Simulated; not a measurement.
# How well the gap of BiOBr (P4/nmm) can be computed, part 3 of 3

Aim: a best estimate of the quasiparticle gap of BiOBr (P4/nmm), with each correction and its cost laid out.

Density functionals, hybrids, G0W0, plane waves, PAW. Known limits of the many-body steps: not at the basis limit; no spin-orbit coupling; coarse k mesh.

So far. Step 10 (G0W0, 4×4×2 mesh, 1111 empty bands, screening to 250 eV): Against the run with 4×4×2 mesh, 516 empty bands, screening to 150 eV, the gap moves by +0.09 eV. Step 11 (G0W0@HSE06, 4×4×2 mesh, 1111 empty bands, screening to …): Against the run with 4×4×2 mesh, 1111 empty bands, screening to 250 eV on LDA, the gap moves by +0.47 eV, while the start moved by +1.03 eV.

The database entry behind the starting cell differs from later determinations by our own check (0.1 to 0.3 % short, probably kX units), so it need not match the best structure at ambient conditions.

In doubt: masses and optical values from hybrid runs of this build are listed as unsure (step 11), which bears on the screening that GW takes from such a start.

**12. G0W0@LDA, 4×4×2 mesh, 1111 empty bands, screening to 250 eV, plasmon pole**

A plasmon pole stands in for the full frequency dependence of the screening; this run shows what that costs in accuracy.

This step: G0W0 on LDA, plane waves, PAW.

File input.yaml:

```yaml
crystal:
  lattice:
    - [3.916, 0.0, 0.0]
    - [0.0, 3.916, 0.0]
    - [0.0, 0.0, 8.077]
  atoms:
    - { symbol: Bi, position: [0.0, 0.5, 0.154] }
    - { symbol: Bi, position: [0.5, 0.0, 0.846] }
    - { symbol: Br, position: [0.0, 0.5, 0.653] }
    - { symbol: Br, position: [0.5, 0.0, 0.347] }
    - { symbol: O, position: [0.0, 0.0, 0.0] }
    - { symbol: O, position: [0.5, 0.5, 0.0] }
kpoints:
  mp_grid: { grid: [4, 4, 2] }
hamiltonian:
  xc: lda
scf:
  occupations: { method: fixed }
gw:
  n_empty_bands: 1111
  ecut_chi: 250.0
  qp_bands: [v2, c2]
  qp_kpoints: band_edges
  screening: { model: godby_needs }
```

Run with:

```bash
$ dft run input.yaml --threads 3 --pin off --max-ram 64512MiB --backend cuda --events-out ev --progress --plain --runs-dir out --devices 1 --max-vram 24GiB  # rebuilt from the run's record
```

Numbers of over 12 decimals in the logs are rounded to 6 here.

The program printed:

```text
GPUs: using 1 of 1 available (devices: 1).
[...]
GPU FFT provider: cuFFT
GPU libraries: cuBLAS 13.8.2, cuFFT 12.4.0, cuSOLVER 12.3.4
Crystal: 6 atoms, lattice volume = 123.861 Å³
Basis set: ecut = 420 eV, 2419 PW (Γ)
Bands: 34, of which v1, the nominal top of the filled ones, is band 28 counted from 1 (27 counted from 0)
Symmetry: 16 space group operations
[...]
k-points: 12 of 32
[...]
1    30      9.6153    -9.4705    -3.9170   -13.9999  0.8246    10.2295    10.2278  root
[...]
10    27      6.4978   -19.8763     2.5854   -16.4133  0.7865     5.6172     5.6202  root
    10    28      6.4978   -19.8763     2.5854   -16.4133  0.7865     5.6172     5.6202  root
    10    29     10.5245   -10.4290    -3.7843   -14.7464  0.8178    11.0589    11.0576  root
    10    30     10.5245   -10.4290    -3.7843   -14.7464  0.8178    11.0589    11.0576  root
[key lines of the parts left out:]
SCF converged after 7 iterations
Free energy (F): -30671.888215 eV
Fermi energy:    7.174507 eV
```

Elapsed: 73 s, on 1 × NVIDIA H100 80GB HBM3 (shared by 3 runs) with 3 threads of AMD EPYC 7R13 (Zen 3), shared host; peak memory 4.8 GiB.

Numbers from this step:

| Quantity | Value |
| --- | --- |
| bands summed | 1139 |
| plasmon-pole fit frequency | 24.97 eV |
| RPA ε∞ on this mesh (eigenvalues) | 5.565, 7.516, 7.516 |
| plane waves in the screening matrix | 1109 |
| G0W0 gap on the mesh | 3.259 eV |
| k of the valence top | 0, -0.5, -0.5 |
| k of the conduction bottom | 0, 0, -0.5 |
| starting gap on the mesh | 2.159 eV |
| least direct G0W0 gap on the computed points | 3.530 eV |

Against the run with 4×4×2 mesh, 1111 empty bands, screening to 250 eV, the gap moves by −0.03 eV.

**13. G0W0@LDA, 4×4×2 mesh, 1647 empty bands, screening to 325 eV, hard PAW files**

Other atomic data (hard PAW) test the pseudisation: the cutoff goes from 420 to 930 eV and the valence electrons from 56 to 92, which opens shells that were frozen. Bands and screening cutoff change too, so the step is no clean test of the files.

Edit input.yaml of step 12 so:

```diff
@@ -16,2 +16,3 @@
   xc: lda
+  pseudopotentials: { kind: paw, source: dft }
 scf:
@@ -19,6 +20,6 @@
 gw:
-  n_empty_bands: 1111
-  ecut_chi: 250.0
+  n_empty_bands: 1647
+  ecut_chi: 325.0
   qp_bands: [v2, c2]
   qp_kpoints: band_edges
-  screening: { model: godby_needs }
+  screening: { model: contour_deformation }
```

The program printed:

```text
GPUs: using 1 of 1 available (devices: 1).
[...]
GPU FFT provider: cuFFT
GPU libraries: cuBLAS 13.8.2, cuFFT 12.4.0, cuSOLVER 12.3.4
Crystal: 6 atoms, lattice volume = 123.861 Å³
Basis set: ecut = 930 eV, 7965 PW (Γ)
Bands: 56, of which v1, the nominal top of the filled ones, is band 46 counted from 1 (45 counted from 0)
Symmetry: 16 space group operations
[...]
k-points: 12 of 32
[...]
1    48     11.5445    -9.4380    -4.0368   -13.9637  0.8091    12.0358    12.0333  root
[...]
10    45      8.4236   -19.8814     2.5085   -16.4174  0.7440     7.4474     7.4681  root
    10    46      8.4236   -19.8814     2.5085   -16.4174  0.7440     7.4474     7.4681  root
    10    47     12.4553   -10.4023    -3.9078   -14.7191  0.7994    12.8661    12.8643  root
    10    48     12.4553   -10.4023    -3.9078   -14.7191  0.7994    12.8661    12.8643  root
[key lines of the parts left out:]
SCF converged after 9 iterations
Free energy (F): -44727.757480 eV
Fermi energy:    9.099189 eV
```

Run time: 2.2 min. Hardware: 1 × NVIDIA H100 80GB HBM3 (shared by 3 runs) with 3 threads; peak memory 8.9 GiB; 4.4 min of CPU time.

Numbers from this step:

```yaml
bands_summed: 1693
rpa_eps_infinity_on_this_mesh_eigenvalues: 5.560, 7.500, 7.500
plane_waves_in_the_screening_matrix: 1643
g0w0_gap_on_the_mesh: 3.319 eV
k_of_the_valence_top: 0, -0.5, -0.5
k_of_the_conduction_bottom: 0, 0, -0.5
starting_gap_on_the_mesh: 2.166 eV
least_direct_g0w0_gap_on_the_computed_points: 3.512 eV
```

Against the run with 4×4×2 mesh, 1111 empty bands, screening to 250 eV, the gap moves by +0.03 eV.

**14. G0W0@r2SCAN, 4×4×2 mesh, 1111 empty bands, screening to 250 eV**

This step: G0W0 on r2SCAN, plane waves, PAW.

Edit input.yaml of step 13 so:

```diff
@@ -15,4 +15,3 @@
 hamiltonian:
-  xc: lda
-  pseudopotentials: { kind: paw, source: dft }
+  xc: r2scan
 scf:
@@ -20,4 +19,4 @@
 gw:
-  n_empty_bands: 1647
-  ecut_chi: 325.0
+  n_empty_bands: 1111
+  ecut_chi: 250.0
   qp_bands: [v2, c2]
```

The program printed:

```text
GPUs: using 1 of 1 available (devices: 1).
[...]
GPU FFT provider: cuFFT
GPU libraries: cuBLAS 13.8.2, cuFFT 12.4.0, cuSOLVER 12.3.4
Crystal: 6 atoms, lattice volume = 123.861 Å³
Basis set: ecut = 500 eV, 3133 PW (Γ), exchange–correlation on 120×120×240 points (64 copies of the dense FFT grid, shifted against one another)
Bands: 34, of which v1, the nominal top of the filled ones, is band 28 counted from 1 (27 counted from 0)
[...]
1    30     10.3339    -9.2756    -3.8961   -13.2322  0.8209    10.3944    10.3944  root
[...]
10    27      6.4677   -19.9884     2.5090   -16.6355  0.7625     5.6111     5.6238  root
    10    28      6.4677   -19.9884     2.5090   -16.6355  0.7625     5.6111     5.6238  root
    10    29     11.1175   -10.1719    -3.7525   -14.0683  0.8134    11.2617    11.2615  root
    10    30     11.1175   -10.1719    -3.7525   -14.0683  0.8134    11.2617    11.2615  root
[key lines of the parts left out:]
SCF converged after 7 iterations
Free energy (F): -31547.204791 eV
Fermi energy:    7.218562 eV
```

Wall time 83 s (1 × NVIDIA H100 80GB HBM3 (shared by 3 runs) with 3 threads); peak memory 4.2 GiB; 2.8 min of CPU time.

Numbers from this step:

| Item | Value |
| --- | --- |
| bands summed | 1139 |
| RPA ε∞ on this mesh (eigenvalues) | 4.638, 6.166, 6.166 |
| plane waves in the screening matrix | 1109 |
| G0W0 gap on the mesh | 3.492 eV |
| k of the valence top | 0, -0.5, -0.5 |
| k of the conduction bottom | 0, 0, -0.5 |
| starting gap on the mesh | 2.678 eV |
| least direct G0W0 gap on the computed points | 3.732 eV |

Against the run with 4×4×2 mesh, 1111 empty bands, screening to 250 eV on HSE06, the gap moves by −0.26 eV, while the start moved by −0.51 eV.

**15. The ladder**

Times are wall times on 1 × NVIDIA H100 80GB HBM3 (shared by 3 runs) with 3 threads of AMD EPYC 7R13 (Zen 3), shared host, good to a factor of about two. G0W0 rows are gaps on the mesh, lowered by the amount that the mesh misses the start's edges, a rough step that assumes the same correction there.

```
                                    level  gap (eV)  least direct gap (eV)     time
                                      LDA      2.04                   2.21    2.9 s
                                  LDA+SOC      1.70                   1.84    5.2 s
                                   r2SCAN      2.55                   2.76    3.5 s
                                    HSE06      3.04                   3.28    9.5 s
                                     PBE0      3.71                   3.96     34 s
               G0W0@LDA (182 empty bands)      2.91                      -    7.2 s
               G0W0@LDA (516 empty bands)      3.08                      -     15 s
              G0W0@LDA (1111 empty bands)      3.17                      -     57 s
            G0W0@HSE06 (1111 empty bands)      3.60                      -  2.8 min
G0W0@LDA (1111 empty bands, plasmon pole)      3.14                      -     73 s
    G0W0@LDA (1647 empty bands, hard PAW)      3.20                      -  2.2 min
           G0W0@r2SCAN (1111 empty bands)      3.36                      -     83 s
```

**16. Adding up the best estimate**

```
                                                                   term      eV  running total (eV)
                                             G0W0 on the mesh, top rung   3.285               3.285
to the limit, by a line in one over the bands through the two top rungs  +0.081               3.367
                                                band edges off the mesh  −0.120               3.247
                                            spin-orbit change, from LDA  −0.342               2.905
```

Changes that are not added in, each against a run with equal bands and cutoff:

```
                                 change     eV
                            start HSE06  +0.47
plasmon pole in place of full frequency  −0.03
                           start r2SCAN  +0.21
```

**17. Results**

| Item | Value |
| --- | --- |
| LDA gap | 2.04 eV, indirect |
| HSE06 | 3.04 eV |
| PBE0 | 3.71 eV |
| G0W0, top rung on the mesh | 3.29 eV |
| best estimate, G0W0@LDA with spin-orbit change | 2.91 eV |
| GW settings of the top rung | 4×4×2 mesh, 1111 empty bands, screening to 250 eV |
| known limits | one-shot GW, static lattice; one k mesh, untested; coarse k mesh |

**Reading.** The best estimate for G0W0@LDA is 2.91 eV, indirect by LDA+SOC, against 1.70 eV at the start (both with spin-orbit coupling). The limit rests on the two highest rungs; the steps between rungs are +0.169 and +0.089 eV, and the pair below can't check it. The term for edges off the mesh assumes that the correction there equals that on the mesh, which is rough. On hard PAW files with 1693 bands the gap on the mesh is 3.32 eV, against a limit of 3.37 eV on default PAW files; that run is itself short of its own limit, so the pair doesn't isolate the files. Of the changes left open the largest, +0.47 eV, comes from starting at HSE06. Among the functionals HSE06 comes nearest: −0.21 eV from the estimate without its spin-orbit term (3.25 eV). That ranking leans on the start chosen for G0W0. The RPA ε∞ on the GW mesh averages 6.9 against 7.0 from perturbation theory, which takes a denser mesh of its own and holds the xc response as well. All runs took 10 min, 87 % of it in G0W0. The 4×4×2 mesh is coarse for this cell (its supercell is 16 Å along the shortest edge). The RPA ε∞ on it, from the LDA start, is 5.56 and 7.52; such meshes misread the long-range screening, most where the gap is narrow.

[Paths, hosts, dates, memory and timing lines, banners, echoed tables and standing remarks are left out of the program output.]

[Logs are printed without paths, hosts, clocks, repeated set-up lines and the standing remarks that a program may print on its own settings, such as how far it seeks lower states.]

[Runs of the session that timed out or met a known fault of the program may be left out.]

[Cells called generated may have been cut or substituted from an entry of the Crystallography Open Database or the Materials Project.]

[Hosts, paths, dates, database ids (printed as entryN), source tags and the programs' standing remarks are cut or masked in the printed files.]
